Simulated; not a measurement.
# Al_Si in SiC (P6_3mc), charge −1, part 2 of 2

How does the lattice of SiC (P6_3mc) respond to Al_Si at charge −1, and which states lie at the filling edge? The model is a cell of 108 host atoms with 1 Si taken out and 1 Al put in.

Plane-wave PAW DFT, r2SCAN; relaxation and single points of a defect supercell at fixed charge in a uniform background.

So far: The starting structure; Geometry, r2SCAN.

### Step 3. Levels and charges at this geometry

Level of this step: plane-wave PAW DFT, r2SCAN; single point of a charged defect supercell on the structure relaxed with r2SCAN; PAW set soft_1.

Defect states can disperse in a cell of this size, so the energy is taken again at a 2×2×2 shifted mesh, on the relaxed structure. This run also reports how far each state near the gap is spread.

The sampling is now a 2×2×2 shifted mesh.

File qm1.point/input.yaml:

```yaml
crystal:
  checkpoint: "../qm1.relax.run"
  host: checkpoint
total_charge: -1
basis:
  ecutwfc: 500
  xc_grid: 2
hamiltonian:
  xc: r2scan
  pseudopotentials: { kind: paw, paw: { folder: soft_1 } }
kpoints:
  mp_grid: { grid: [2, 2, 2], shift: [0.5, 0.5, 0.5] }
scf:
  occupations: { method: fermi_dirac, width: 0.01 }
  max_iter: 100
output:
  forces: true
  eigenvalues: true
  charged_corrections:
    epsilon: [7.09, 7.09, 7.35]
    static_epsilon: [10.43, 10.43, 10.95]
    defect_position: [0.666667, 0.666667, 0.499722]
  eigenstates: { localisation: true }
  populations: true
  band_densities: [{ bands: [v1, v1] }, { bands: [c1, c1] }]
  write_density: true
  write_potential: true
  volumetric_format: npy
checkpoint:
  read: "../qm1.relax.run"
  write: "../qm1.point.run"
  compress: false
  write_wavefunctions: false
  write_every: 100000
```

On the command line:

```console
$ dft run input.yaml --threads 4 --pin off --max-ram 15073MiB --backend cpu --events-out ev --progress --plain --runs-dir out
```

Numbers of over 12 decimals in the logs are rounded to 6 here.

What it wrote:

```text
[...]
crystal.checkpoint: the structure is that of <dir>, a `relax` run, at its step 5: its result, under r2scan at a charge of -1 e; 108 atoms read, 0 with a starting moment; crystal.structure_sha256 for this input is
[...]
Crystal: 108 atoms, lattice volume = 1116.095 Å³
Basis set: ecut = 500 eV, 28399 PW (Γ), exchange–correlation on 144×144×240 points (8 copies of the dense FFT grid, shifted against one another)
Bands: 324, of which v1, the nominal top of the filled ones, is band 216 counted from 1 (215 counted from 0)
Symmetry: 1 space group operations
[...]
k-points: 4 of 8 (time reversal used)
[...]
SCF iter   6: F=-48022.118694 eV  HF=-48022.118694 eV  |F-HF|=1.38e-8  |Δ(HF+E_count)|=   9.77e-8  Δρ=1.60e-6  dr2=3.49e-8  dr2_τ=3.62e-9  ethr=2.31e-11  ⟨swp⟩=15.2  Hψ=10023  notcnv=0
SCF 1 converged in 6 iterations: F = -48022.118694 eV  dr2 = 3.49e-8
[...]
SCF converged after 6 iterations
Free energy (F): -48022.118694 eV
[...]
Internal energy: -48022.118694 eV  (E = F + TS)
E sigma→0 (E₀):  -48022.118694 eV
Fermi energy:    10.727222 eV
[...]
--- Forces (eV/Å), atoms counted from 1 ---
  atom   1  Si     0.04299425    -0.02191487     0.03526795
  atom   2  Si    -0.04137806     0.02422333     0.03493884
  [... 2 atoms left out ...]
  atom   5  Si     0.04074289     0.00230442     0.01840423
  [... 23 atoms left out ...]
  atom  29  Si     0.03044790    -0.01614685     0.02843581
  [... 23 atoms left out ...]
  atom  53  Si     0.02188813    -0.03136610     0.02042386
  [... 5 atoms left out ...]
  atom  59  C     -0.01026593    -0.00404324    -0.00463999
  [... 3 atoms left out ...]
  atom  63  Si     0.03311317    -0.01634122     0.02865018
  [... 7 atoms left out ...]
  atom  71  C     -0.08928271     0.04537265    -0.02571706
  [... 17 atoms left out ...]
  atom  89  Si     0.02941418    -0.01744146     0.02850518
  [... 11 atoms left out ...]
  atom 101  Al     0.05058898    -0.02506464     0.03574516
  [... 2 atoms left out ...]
  atom 104  C      0.08205454    -0.04815419    -0.09577609
  [... 2 atoms left out ...]
  atom 107  C     -0.00550611     0.00074349    -0.00656024
  [... 1 atom left out ...]
  max |Σ_I F_I| component: 8.51e-2 eV/Å
[...]
F Makov-Payne    = n/a  (the rows are of the electrons' constant alone; dft place-levels tells what screens the charge)
[...]
--- Band table (eV) ---
[...]
[... further k-points left out ...]
--- Löwdin populations: 108 sites ---
  site symbol       q [e]
     0     Si      2.9398
     1     Si      2.9400
  [... 2 atoms left out ...]
     4     Si      2.9444
  [... 23 atoms left out ...]
    28     Si      2.9445
  [... 23 atoms left out ...]
    52     Si      2.9445
  [... 5 atoms left out ...]
    58      C      5.0635
  [... 3 atoms left out ...]
    62     Si      2.9459
  [... 7 atoms left out ...]
    70      C      5.0637
  [... 17 atoms left out ...]
    88     Si      2.9446
  [... 11 atoms left out ...]
   100     Al      2.0911
  [... 2 atoms left out ...]
   103      C      5.0675
  [... 2 atoms left out ...]
   106      C      5.0635
  [... 1 atom left out ...]
  spilling = 0.010184 (of n_electrons = 432.000000)
--- Band densities, each state counted as filled ---
  window                                       electrons  max residual (eV)  cut levels
  bands: [v1, v1]                               2.000000             2.7e-9           0
  bands: [c1, c1]                               2.000000             2.7e-4           0
```

Run time: 3.5 min. Hardware: 4 threads of Arm Neoverse V1, shared host; peak memory 8 GiB.

In the SCF lines HF is the Harris–Foulkes energy and dr2 the Hartree energy of the density residual, in eV; the loop may stop once dr2 is under the threshold and the program's other checks hold. Hψ counts applications of the Hamiltonian.

Under r2SCAN at a 2×2×2 shifted mesh the largest force component on this structure is 0.10 eV/Å.

From eigenstates.tsv, first k-point; energies on the run's zero. The participation number counts the atoms that a state is spread over, of 108; bands count from 0.

| spin | band | energy (eV) | occupation | participation | largest share on | share |
| --- | --- | --- | --- | --- | --- | --- |
| both | 210 | 8.754 | 2.00 | 64.1 | C8 | 0.04 |
| both | 211 | 8.818 | 2.00 | 62.8 | C107 | 0.04 |
| both | 212 | 8.928 | 2.00 | 69.9 | C107 | 0.03 |
| both | 213 | 8.986 | 2.00 | 57.8 | C107 | 0.06 |
| both | 214 | 9.153 | 2.00 | 33.4 | C104 | 0.09 |
| both | 215 | 9.258 | 2.00 | 28.9 | C71 | 0.13 |
| both | 216 | 12.196 | 0.00 | 83.2 | Si76 | 0.02 |
| both | 217 | 12.214 | 0.00 | 91.8 | Si100 | 0.02 |
| both | 218 | 12.503 | 0.00 | 90.6 | Si75 | 0.02 |
| both | 219 | 12.528 | 0.00 | 81.8 | Si3 | 0.02 |
| both | 220 | 12.776 | 0.00 | 102.1 | Si18 | 0.01 |

Under r2SCAN at the first k-point of a 2×2×2 shifted mesh, the highest filled state is spread over 29 of 108 atoms, and the lowest empty one, 2.94 eV above it, is spread over 83 of 108 atoms.

Valence electrons by atom (Löwdin), nearest atoms first, with the excess over far atoms of the same element, which can also hold differences between inequivalent host sites (the log counts sites from 0):

```
 atom  distance from the centre (Å)  electrons  excess
Al101                          0.01      2.091       -
 C107                          1.96      5.063   0.082
  C71                          1.96      5.064   0.082
  C59                          1.97      5.063   0.082
 C104                          1.98      5.067   0.086
 Si29                          3.07      2.945  -0.005
  Si5                          3.07      2.944  -0.005
 Si89                          3.07      2.945  -0.005
```

Smooth density of the highest filled band in the ac plane at fractional y = 0.667, through the centre, with atoms of Si and C and Al within 0.45 Å of it.

Ten steps, logarithmic in the rise over the least value, from '0' (0.00 × 1e-2 Å⁻³) to '9' (2.69 × 1e-2 Å⁻³), each cell a mean:
```
21000001210000001210010012
43100013442000024442000134
54210024554200124553100135
65320023554310124554200135
22111101221111012221111012
00134320000234310001244210
01256541001456531001466520
00145542001355530001366530
00112221002222221001223321
02443332024444554125654222
25677665246678886457997654
35777776445678996348998764
33444443333356654445665433
43210134542111257875322234
66531357766422579986422467
66542345677533568998742456
23321111233311345676531222
00011100000012101121122100
00123210000133200001343200
00133210001234310001343210
00011100000122100000122100
00001100000001100000011000
00001110000011110000012110
00112211000112110001122210
```
Columns run along a (9.2 Å), rows up along c (15.1 Å). Atoms in or near the plane, at fractional coordinates: Si at (0.00, 0.50), Si at (0.00, 0.00), C at (0.00, 0.87), C at (0.00, 0.37), Si at (0.33, 0.50), Si at (0.33, 0.00), C at (0.33, 0.87), C at (0.33, 0.37), Al at (0.67, 0.50), Si at (0.67, 0.00), C at (0.67, 0.87), C at (0.67, 0.37).

Smooth density of the lowest empty band in the ac plane at fractional y = 0.667, through the centre, with atoms of Si and C and Al within 0.45 Å of it.

Ten steps, logarithmic in the rise over the least value, from '0' (0.01 × 1e-2 Å⁻³) to '9' (1.17 × 1e-2 Å⁻³), each cell a mean:
```
55666776546777776557777776
76555566665555666665566667
86422235775322246775322247
75444445664344445653444446
44455544433455544334566544
01244431001344421002455421
11245431111234321001344321
55432344555432344444322455
66653456666543455555434566
65532245555432344443312456
43222223443211122221222224
22444332223443320001233321
34444444344444332123333443
55444445555444443444444445
65433345665433445665444456
87555546886544457875444468
55678754555677644555676545
14678753124677641134666531
55667654455666544455666434
88865677888765778887755788
99975789999876789998756899
99863578998754689988645799
98644567887543578886544679
54566676655566666555677766
```
Columns run along a (9.2 Å), rows up along c (15.1 Å). Atoms in or near the plane, at fractional coordinates: Si at (0.00, 0.50), Si at (0.00, 0.00), C at (0.00, 0.87), C at (0.00, 0.37), Si at (0.33, 0.50), Si at (0.33, 0.00), C at (0.33, 0.87), C at (0.33, 0.37), Al at (0.67, 0.50), Si at (0.67, 0.00), C at (0.67, 0.87), C at (0.67, 0.37).

Valence density in the ac plane at fractional y = 0.667, through the centre, with atoms of Si and C and Al within 0.45 Å of it. It is the smooth field of the valence electrons, not physical close to the nuclei.

Ten even steps from '0' (0.1 e/Å³) to '9' (1.6 e/Å³), each cell a mean:
```
11110011111100111111100111
64100013553100014542000125
98410137997310148995211259
87421136886311247885211258
11111111111111111111111111
00011100000011000000011000
00123310000133210000233100
00134310000234310001244210
00011100000111100000111100
00001100000011000000011000
11122221111222110001122211
01222221001222110001122221
11110011111100000000000111
53100013553100013431000125
98410137996210148985201259
87421236886311258985211358
11111111111111112221111111
00011100000011000000011000
00123310000133210000233200
00134310000244310001244210
00011100000111100000111100
00001100000011000000011000
11122211111222211111222211
01222221002222221012222221
```
Columns run along a (9.2 Å), rows up along c (15.1 Å). Atoms in or near the plane, at fractional coordinates: Si at (0.00, 0.50), Si at (0.00, 0.00), C at (0.00, 0.87), C at (0.00, 0.37), Si at (0.33, 0.50), Si at (0.33, 0.00), C at (0.33, 0.87), C at (0.33, 0.37), Al at (0.67, 0.50), Si at (0.67, 0.00), C at (0.67, 0.87), C at (0.67, 0.37).

From the caveats of place-levels on the r2SCAN run of this state at a 2×2×2 shifted mesh, each cut to its opening words:

- charge −1: how wide its charge is, is not read beside other atoms or cores, and a band state would take no correction

### Step 4. Summary of results

```yaml
charge: −1
total_moment: none, the run has no spin polarisation
energy_gained_in_the_first_finished_relaxation_of_this_state_as_set_up: 4.29 eV, from the randomly displaced start
largest_displacement_from_the_ideal_sites: 0.09 Å
neighbours_of_al101: C 1.96, C 1.97, C 1.97, C 1.98, Si 3.07, Si 3.07, Si 3.07, Si 3.07, Si 3.07, Si 3.07, Si 3.08, Si 3.08, Si 3.08, Si 3.08 Å
move_of_al101_off_its_site: 0.01 Å
highest_filled_state_at_the_first_k_point: spread over 29 of 108 atoms
lowest_empty_state_at_the_first_k_point: 2.94 eV above it, spread over 83 of 108 atoms
```

In words: At charge −1 the cell relaxes by 4.29 eV from its start (a figure that depends in part on that start) in its first finished relaxation; after the last one (r2SCAN) atoms stand up to 0.09 Å from the ideal sites; at the first k-point the highest filled state is spread over 29 of 108 atoms and the lowest empty one lies 2.94 eV above it. place-levels (r2SCAN) holds charge −1 at 0 μB, and puts (0/−1) at 0.08 eV above the valence top, with a gap of 2.37 eV. The energy fell by 4.289 eV from the randomly displaced start; against the sites as typed, C104 ends farthest off, by 0.09 Å, once the mean shift is taken out. Against a neutral run at the same places, place-levels reads the difference in charge as wide (2.62 Å where it is widest against the cell, wide from 1.39 Å); the carrier so read can be that of either run. Limits: r2SCAN makes the gap too small and tends to spread out bound carriers.

[Logs are printed without paths, hosts, clocks, repeated set-up lines and the standing remarks that a program may print on its own settings, such as how far it seeks lower states.]

[Hosts, paths, dates, database ids (printed as entryN), source tags and the programs' standing remarks are cut or masked in the printed files.]

[A defect's name tells the site on which it was built; relaxed atoms can leave that site.]

[For some hosts the program warned that the k-mesh of the response run may be too coarse for force constants and the static dielectric constant; such warnings are not shown here.]
